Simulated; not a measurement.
# Charge state −2 of S_i (6-fold void) in CdS (P6_3mc)

Wanted: the geometry of S_i (6-fold void) at charge −2 in CdS (P6_3mc), and the states that it brings. We take a cell of 72 host atoms with 1 S put in.

Main program and level: unnamed code; plane-wave PAW DFT, r2SCAN and PBEsol; relaxation and single points of a defect supercell at fixed charge in a uniform background.

### Step 1. The structure

The cell holds 73 atoms: 36 Cd and 37 S. Its edges and angles: a = 12.492 Å, b = 12.492 Å, c = 13.535 Å, α = 90.0°, β = 90.0°, γ = 120.0°. It derives from CdS (space group P6_3mc). Nearest the centre at fractional (0.279, 0.721, 0.094): S73 at 0.00 Å, S23 at 2.44 Å, Cd17 at 2.44 Å, Cd10 at 2.44 Å, Cd42 at 2.44 Å, S12 at 2.44 Å, S44 at 2.44 Å, S15 at 3.80 Å. The cell carries charge −2.

As a file:

```xyz
73
Lattice="12.4917 0.0000 0.0000 -6.2458 10.8181 0.0000 0.0000 0.0000 13.5350" Properties=species:S:1:pos:R:3 pbc="T T T"
Cd    2.0819    1.2020    3.3845
Cd    0.0000    2.4040    0.0007
S     2.0819    1.2020    5.9344
S     0.0000    2.4040    2.5506
Cd    2.0819    1.2020   10.1520
Cd    0.0000    2.4040    6.7682
S     2.0819    1.2020   12.7019
S     0.0000    2.4040    9.3181
Cd    0.0000    4.8080    3.3845
Cd   -2.0819    6.0101    0.0007
S     0.0000    4.8080    5.9344
S    -2.0819    6.0101    2.5506
Cd    0.0000    4.8080   10.1520
Cd   -2.0819    6.0101    6.7682
S     0.0000    4.8080   12.7019
S    -2.0819    6.0101    9.3181
Cd   -2.0819    8.4141    3.3845
Cd   -4.1639    9.6161    0.0007
S    -2.0819    8.4141    5.9344
S    -4.1639    9.6161    2.5506
Cd   -2.0819    8.4141   10.1520
Cd   -4.1639    9.6161    6.7682
S    -2.0819    8.4141   12.7019
S    -4.1639    9.6161    9.3181
Cd    6.2458    1.2020    3.3845
Cd    4.1639    2.4040    0.0007
S     6.2458    1.2020    5.9344
S     4.1639    2.4040    2.5506
Cd    6.2458    1.2020   10.1520
Cd    4.1639    2.4040    6.7682
S     6.2458    1.2020   12.7019
S     4.1639    2.4040    9.3181
Cd    4.1639    4.8080    3.3845
Cd    2.0819    6.0101    0.0007
S     4.1639    4.8080    5.9344
S     2.0819    6.0101    2.5506
Cd    4.1639    4.8080   10.1520
Cd    2.0819    6.0101    6.7682
S     4.1639    4.8080   12.7019
S     2.0819    6.0101    9.3181
Cd    2.0819    8.4141    3.3845
Cd    0.0000    9.6161    0.0007
S     2.0819    8.4141    5.9344
S     0.0000    9.6161    2.5506
Cd    2.0819    8.4141   10.1520
Cd    0.0000    9.6161    6.7682
S     2.0819    8.4141   12.7019
S     0.0000    9.6161    9.3181
Cd   10.4097    1.2020    3.3845
Cd    8.3278    2.4040    0.0007
S    10.4097    1.2020    5.9344
S     8.3278    2.4040    2.5506
Cd   10.4097    1.2020   10.1520
Cd    8.3278    2.4040    6.7682
S    10.4097    1.2020   12.7019
S     8.3278    2.4040    9.3181
Cd    8.3278    4.8080    3.3845
Cd    6.2458    6.0101    0.0007
S     8.3278    4.8080    5.9344
S     6.2458    6.0101    2.5506
Cd    8.3278    4.8080   10.1520
Cd    6.2458    6.0101    6.7682
S     8.3278    4.8080   12.7019
S     6.2458    6.0101    9.3181
Cd    6.2458    8.4141    3.3845
Cd    4.1639    9.6161    0.0007
S     6.2458    8.4141    5.9344
S     4.1639    9.6161    2.5506
Cd    6.2458    8.4141   10.1520
Cd    4.1639    9.6161    6.7682
S     6.2458    8.4141   12.7019
S     4.1639    9.6161    9.3181
S    -1.0196    7.8007    1.2757
```

Known beforehand: the electronic dielectric constant, (6.29, 6.29, 6.38), and the static one, (9.82, 9.82, 10.49), computed on the host (DFPT, PBEsol, on the r2SCAN cell), and a cell off the functional's own equilibrium shifts the ionic part.

The cell's shortest repeat is 12.5 Å.

### Step 2. Relaxation, r2SCAN

Random displacements of about 0.05 Å break the site symmetry at the start, so that the relaxation can reach a distorted minimum if there is one. Forces are taken at one point at (¼, ¼, ¼). The cell holds 2 electrons more than the neutral one, with a uniform background that keeps it neutral on the whole.

The input, qm2.relax/input.yaml:

```yaml
crystal:
  lattice:
    - [4.16389271, -3.0e-08, 0.0]
    - [-2.08194633, 3.60603688, 0.0]
    - [0.0, 0.0, 6.76750797]
  atoms:
    - { symbol: Cd, position: [0.66666667, 0.33333333, 0.50010522] }
    - { symbol: Cd, position: [0.33333333, 0.66666667, 0.00010522] }
    - { symbol: S, position: [0.66666667, 0.33333333, 0.87689478] }
    - { symbol: S, position: [0.33333333, 0.66666667, 0.37689478] }
  supercell: [3, 3, 2]
  defects:
    - { interstitial: { symbol: S, position: [0.278919, 0.721081, 0.09425] } }
total_charge: -2
basis:
  ecutwfc: 500
  xc_grid: 2
hamiltonian:
  xc: r2scan
  pseudopotentials: { kind: paw, paw: { folder: soft_1 } }
kpoints:
  mp_grid: { grid: [1, 1, 1], shift: [0.25, 0.25, 0.25] }
scf:
  occupations: { method: fixed }
  max_iter: 80
output:
  forces: true
  charged_corrections: { epsilon: [6.29, 6.29, 6.38], static_epsilon: [9.82, 9.82, 10.49] }
relax:
  f_tol: 0.02
  max_steps: 80
  random_displacement: { amplitude: 0.05, seed: 3589 }
checkpoint:
  write: "../qm2.relax.run"
  compress: false
  write_wavefunctions: true
  write_every: 100000
```

Launch:

```
$ dft run input.yaml --threads 32 --pin off --max-ram 56524MiB --backend cuda --events-out ev --progress --plain --runs-dir out --max-vram 78GiB
```

Numbers of over 12 decimals in the logs are rounded to 6 here.

Log:

```text
[... repeated set-up lines and file paths are left out, and long positions are rounded to six places ...]
Engine: dft, aarch64-unknown-linux-gnu
Pseudopotentials: kind: paw
Pseudopotential: Cd, paw, valence charge 20, recommended cutoff 500 eV (meta_gga), soft_1/Cd.paw
Pseudopotential: S, paw, valence charge 6, recommended cutoff 500 eV (meta_gga), soft_1/S.paw
Functional definition: r2SCAN
  parameter k0 = 0.174
  parameter k1 = 0.065
  parameter a1 = 4.9479
  exchange = r2scan_x(k0 = k0, k1 = k1, a1 = a1)
  correlation = r2scan_c
[...]
Crystal: 73 atoms, lattice volume = 1829.073 Å³
Basis set: ecut = 500 eV, 46549 PW (Γ), exchange–correlation on 192×192×200 points (8 copies of the dense FFT grid, shifted against one another)
Bands: 567, of which v1, the nominal top of the filled ones, is band 472 counted from 1 (471 counted from 0)
Symmetry: 1 space group operations
k-points: 1
Non-local potential: Cd, projectors of the file, l = 0: 3, l = 1: 2, l = 2: 2, l = 3: 1
Non-local potential: S, projectors of the file, l = 0: 2, l = 1: 2, l = 2: 1
PAW form: soft (Blöchl's): semilocal exchange-correlation on the pseudo side does not see the compensation charge
PAW frozen core: Cd, regenerated for the run's functional (the file was generated under x = pbe(κ = 0.804, μ = 0.219515), c = pbe(β = 0.066725))
PAW frozen core: S, regenerated for the run's functional (the file was generated under x = pbe(κ = 0.804, μ = 0.219515), c = pbe(β = 0.066725))
PAW one-centre angular grid: Cd, 590 points (default); XC on 160 Gauss nodes
PAW one-centre angular grid: S, 302 points (default); XC on 160 Gauss nodes
Initial density: superposition of atomic densities (chi_scale 0.1, normalization cell, long waves kept (reshape's long-wave potential 0.17 eV rms))
Initial wavefunctions: pseudopotential atomic-orbital guess
[...]
Functional: x = r2scan, c = r2scan; τ floored in thin density (d = 2e-4 eV/Å³)
iter 1 solved again at ethr=1.24e-3 eV; its pass at ethr=3.10e-3 eV (dr2=1.17e1 eV) is discarded
SCF iter   1: F=—  HF=-331206.093347 eV  |F-HF|=—  |Δ(HF+E_count)|=         —  Δρ=2.73e-2  dr2=1.17e1  dr2_τ=7.30e-1  ethr=1.24e-3  ⟨swp⟩=1.0  Hψ=2264  notcnv=0  defer=91
preconditioner: auto → Resta (q_TF=auto, 2.444 Å⁻¹)  ε∞=4.4  [insulator: Δε(μ)=0.357 eV  Ē_g=12.053 eV  n_scr=442 (ndim 8)  ℏωp=22.2 eV  f_vac=0.077  ε∞_Penn≈4.4]
SCF iter   2: F=—  HF=-331206.710098 eV  |F-HF|=—  |Δ(HF+E_count)|=   6.17e-1  Δρ=1.58e-2  dr2=3.80e0  dr2_τ=2.42e-1  ethr=1.24e-3  ⟨swp⟩=2.0  Hψ=558  notcnv=0  defer=92
[...]
SCF iter   9: F=-331207.442700 eV  HF=-331207.442701 eV  |F-HF|=5.41e-7  |Δ(HF+E_count)|=   1.13e-6  Δρ=8.83e-6  dr2=1.77e-6  dr2_τ=8.66e-8  ethr=1.06e-9  ⟨swp⟩=4.0  Hψ=1813  notcnv=0
SCF 1 converged in 9 iterations: F = -331207.442700 eV  dr2 = 1.77e-6
  greatest PAW one-centre occupation: 1.002 electrons in one spin orbital (limit 2), on the Cd atom at site 20 (counted from 0), in its partial waves of l = 0
relax step   1: F+E_penalty+E_count = -331207.44270050 eV  Δ(F+E_penalty+E_count) = +0.000e0 eV  max|allowed force component| = 3.927e0 eV/Å  Δτ_max = 0.0000 Å  (9 SCF iters, dr2 threshold 1.00e-5 eV, accepted)
[... the SCF cycles and remarks between the steps are left out from here to the last step ...]
relax step   2: F+E_penalty+E_count = -331210.24168090 eV  Δ(F+E_penalty+E_count) = -2.799e0 eV  max|allowed force component| = 2.162e0 eV/Å  Δτ_max = 0.1922 Å  (6 SCF iters, dr2 threshold 1.00e-4 eV, accepted)
relax step   3: F+E_penalty+E_count = -331211.55915102 eV  Δ(F+E_penalty+E_count) = -1.317e0 eV  max|allowed force component| = 9.003e-1 eV/Å  Δτ_max = 0.1968 Å  (6 SCF iters, dr2 threshold 1.00e-4 eV, accepted)
relax step   4: F+E_penalty+E_count = -331212.17495587 eV  Δ(F+E_penalty+E_count) = -6.158e-1 eV  max|allowed force component| = 7.346e-1 eV/Å  Δτ_max = 0.1950 Å  (5 SCF iters, dr2 threshold 1.00e-4 eV, accepted)
relax step   5: F+E_penalty+E_count = -331212.56269569 eV  Δ(F+E_penalty+E_count) = -3.877e-1 eV  max|allowed force component| = 5.228e-1 eV/Å  Δτ_max = 0.2000 Å  (5 SCF iters, dr2 threshold 9.35e-5 eV, accepted)
relax step   6: F+E_penalty+E_count = -331212.81454152 eV  Δ(F+E_penalty+E_count) = -2.518e-1 eV  max|allowed force component| = 3.061e-1 eV/Å  Δτ_max = 0.2000 Å  (6 SCF iters, dr2 threshold 1.00e-4 eV, accepted)
relax step   7: F+E_penalty+E_count = -331212.90922712 eV  Δ(F+E_penalty+E_count) = -9.469e-2 eV  max|allowed force component| = 4.806e-2 eV/Å  Δτ_max = 0.2000 Å  (6 SCF iters, dr2 threshold 3.21e-5 eV, accepted)
relax step   8: F+E_penalty+E_count = -331212.91808208 eV  Δ(F+E_penalty+E_count) = -8.855e-3 eV  max|allowed force component| = 2.340e-2 eV/Å  Δτ_max = 0.0521 Å  (8 SCF iters, accepted)
relax step   9: F+E_penalty+E_count = -331212.91910611 eV  Δ(F+E_penalty+E_count) = -1.024e-3 eV  max|allowed force component| = 4.384e-2 eV/Å  Δτ_max = 0.0425 Å  (7 SCF iters, accepted)
relax step  10: F+E_penalty+E_count = -331212.91994249 eV  Δ(F+E_penalty+E_count) = -8.364e-4 eV  max|allowed force component| = 6.647e-3 eV/Å  Δτ_max = 0.0121 Å  (6 SCF iters, dr2 threshold 4.55e-7 eV, accepted)
[...]
relax step  11: F+E_penalty+E_count = -331212.91994240 eV  Δ(F+E_penalty+E_count) = +9.005e-8 eV  max|allowed force component| = 6.642e-3 eV/Å  Δτ_max = 0.0000 Å  (2 SCF iters, accepted)
[...]
SCF converged after 2 iterations
[...]
- { symbol: Cd, position: [0.228663, 0.771136, 0.237319] }
    - { symbol: Cd, position: [0.109948, 0.890277, -0.000898] }
    - { symbol: S, position: [0.220668, 0.779587, 0.432455] }
    - { symbol: S, position: [0.111557, 0.888658, 0.187603] }
    - { symbol: Cd, position: [0.221049, 0.779240, 0.741599] }
    - { symbol: Cd, position: [0.109895, 0.890534, 0.493489] }
    - { symbol: S, position: [0.215669, 0.784322, 0.925750] }
    - { symbol: S, position: [0.108886, 0.891454, 0.682197] }
    - { symbol: Cd, position: [0.564340, 0.130526, 0.264296] }
    - { symbol: Cd, position: [0.446766, 0.224679, -0.001116] }
    - { symbol: S, position: [0.557866, 0.118382, 0.450704] }
    - { symbol: S, position: [0.444550, 0.223038, 0.187931] }
    - { symbol: Cd, position: [0.552454, 0.105242, 0.754959] }
    - { symbol: Cd, position: [0.438707, 0.221049, 0.510338] }
    - { symbol: S, position: [0.550856, 0.104338, 0.942400] }
    - { symbol: S, position: [0.443677, 0.222300, 0.697340] }
    - { symbol: Cd, position: [0.565898, 0.434569, 0.264612] }
    - { symbol: Cd, position: [0.437525, 0.563119, 0.004653] }
    - { symbol: S, position: [0.558079, 0.442276, 0.450977] }
    - { symbol: S, position: [0.460691, 0.540342, 0.203091] }
    - { symbol: Cd, position: [0.552725, 0.447688, 0.754222] }
    - { symbol: Cd, position: [0.442938, 0.557563, 0.490321] }
    - { symbol: S, position: [0.552031, 0.448481, 0.941843] }
    - { symbol: S, position: [0.444673, 0.555830, 0.680366] }
    - { symbol: Cd, position: [0.537095, 0.769001, 0.234809] }
    - { symbol: Cd, position: [0.436421, 0.875208, 0.006150] }
    - { symbol: S, position: [0.554300, 0.779075, 0.430746] }
    - { symbol: S, position: [0.457255, 0.919341, 0.202907] }
    - { symbol: Cd, position: [0.558034, 0.779179, 0.739976] }
    - { symbol: Cd, position: [0.442427, 0.888778, 0.491395] }
    - { symbol: S, position: [0.566554, 0.784645, 0.923857] }
    - { symbol: S, position: [0.444118, 0.889615, 0.681291] }
    - { symbol: Cd, position: [0.888623, 0.112046, 0.244069] }
    - { symbol: Cd, position: [0.774893, 0.225326, -0.001233] }
    - { symbol: S, position: [0.886997, 0.113438, 0.434578] }
    - { symbol: S, position: [0.776552, 0.223490, 0.188106] }
    - { symbol: Cd, position: [0.890448, 0.110035, 0.751623] }
    - { symbol: Cd, position: [0.779155, 0.221050, 0.510267] }
    - { symbol: S, position: [0.887671, 0.112790, 0.939210] }
    - { symbol: S, position: [0.777647, 0.222696, 0.697319] }
    - { symbol: Cd, position: [0.869523, 0.435633, 0.264424] }
    - { symbol: Cd, position: [0.775825, 0.553600, -0.001061] }
    - { symbol: S, position: [0.881900, 0.442378, 0.450803] }
    - { symbol: S, position: [0.777476, 0.555800, 0.187984] }
    - { symbol: Cd, position: [0.895189, 0.447915, 0.754877] }
    - { symbol: Cd, position: [0.779340, 0.561664, 0.510318] }
    - { symbol: S, position: [0.895937, 0.449327, 0.942342] }
    - { symbol: S, position: [0.778110, 0.556702, 0.697322] }
    - { symbol: Cd, position: [0.887556, 0.778348, 0.244691] }
    - { symbol: Cd, position: [0.776617, 0.890179, -0.000728] }
    - { symbol: S, position: [0.886685, 0.776817, 0.435169] }
    - { symbol: S, position: [0.772479, 0.887744, 0.187630] }
    - { symbol: Cd, position: [0.890187, 0.781692, 0.751492] }
    - { symbol: Cd, position: [0.775320, 0.889884, 0.492100] }
    - { symbol: S, position: [0.887479, 0.778066, 0.939184] }
    - { symbol: S, position: [0.781765, 0.891866, 0.680892] }
    - { symbol: S, position: [0.334075, 0.665910, 0.095861] }
```

Run time: 16 s. Hardware: 1 × NVIDIA GB200 with 32 threads of Arm Neoverse V2, shared host; peak memory 2.8 GiB.

Step by step:

```csv
step,energy less that of the first step (eV),largest force component (eV/Å)
1,0.0000,3.9274
2,-2.7990,2.1623
3,-4.1165,0.9003
4,-4.7323,0.7346
5,-5.1200,0.5228
6,-5.3718,0.3061
7,-5.4665,0.0481
8,-5.4754,0.0234
9,-5.4764,0.0438
10,-5.4772,0.0066
11,-5.4772,0.0066
```

The atoms that moved most (Å, from the sites as typed, ahead of the random displacement, the mean shift of all atoms taken out):

```csv
atom,dx,dy,dz,length
S73,1.033,-0.599,0.028,1.194
S36,0.297,-0.167,0.205,0.397
S12,-0.300,-0.142,0.203,0.390
S44,-0.031,0.327,0.202,0.386
Cd33,0.190,-0.109,0.203,0.299
Cd57,-0.188,-0.097,0.201,0.292
Cd9,-0.001,0.205,-0.203,0.289
Cd25,-0.013,0.208,0.199,0.288
```

The largest force component ends at 0.0066 eV/Å, within the tolerance of 0.02 eV/Å. The energy fell by 5.48 eV, counted from the randomly displaced start.

Neighbours of S73 at the end:

```csv
atom,distance (Å)
Cd34,2.550
Cd10,2.568
Cd42,2.569
Cd9,2.884
Cd41,2.891
Cd17,2.976
S36,3.090
S44,3.101
S12,3.102
```

[end of part 1 of 2]

[Logs are printed without paths, hosts, clocks, repeated set-up lines and the standing remarks that a program may print on its own settings, such as how far it seeks lower states.]

[Hosts, paths, dates, database ids (printed as entryN), source tags and the programs' standing remarks are cut or masked in the printed files.]

[A defect's name tells the site on which it was built; relaxed atoms can leave that site.]

[For some hosts the program warned that the k-mesh of the response run may be too coarse for force constants and the static dielectric constant; such warnings are not shown here.]
